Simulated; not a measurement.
```cif
data_nbn
_symmetry_space_group_name_H-M 'Fm-3m'
_symmetry_Int_Tables_number 225
_cell_length_a 4.3800
_cell_length_b 4.3800
_cell_length_c 4.3800
_cell_angle_alpha 90.000
_cell_angle_beta 90.000
_cell_angle_gamma 90.000
_cell_volume 84.03
loop_
_atom_site_label
_atom_site_type_symbol
_atom_site_symmetry_multiplicity
_atom_site_Wyckoff_symbol
_atom_site_fract_x
_atom_site_fract_y
_atom_site_fract_z
_atom_site_occupancy
Nb1 Nb 4 b 0.50000 0.00000 0.00000 1
N1 N 4 a 0.00000 0.00000 0.00000 1
_calc_subject 'NbN (Fm-3m): from the cell to its phonons'
_calc_method 'DFT PBEsol, scalar-relativistic, plane waves, PAW'
_calc_program 'unnamed code'
_calc_settings_of_one_run 'cutoff 420 eV, 20×20×20 k-mesh, 4×4×4 q-mesh, Methfessel-Paxton occupations, smearing width 0.2 eV'
_calc_cost '4 runs, 9.3 min in all on 4 threads of Arm Neoverse V2, shared host (the runs of this entry)'
_calc_notes 'The program’s warnings: vibrations at or below zero. With no gap, or one that is small against the smearing, the frequencies hang on the k mesh and the smearing, most of all near Kohn anomalies. These are harmonic frequencies at zero temperature: anharmonic shifts, linewidths and thermal expansion are left out.'
_calc_space_group_after_relaxation_within_0p01_a 'Fm-3m'
_calc_volume_per_atom '10.5 Å³'
_calc_electronic_character 'no gap on this mesh'
_calc_highest_optical_mode_at_the_zone_centre_no_lo_to_term '401 cm⁻¹'
_calc_lowest_optical_zone_centre_mode '401 cm⁻¹'
_calc_lowest_mode_on_the_q_mesh_acoustic_modes_at_gamma_apart '-300 cm⁻¹'
_calc_highest_frequency_on_the_path_or_at_a_solved_wavevector '598 cm⁻¹'
_calc_imaginary_modes_on_the_4x4x4_q_mesh 'yes'
```

[Logs are printed without paths, hosts, clocks, repeated set-up lines and the standing remarks that a program may print on its own settings, such as how far it seeks lower states.]

[Hosts, paths, dates, database ids (printed as entryN), source tags and the programs' standing remarks are cut or masked in the printed files.]
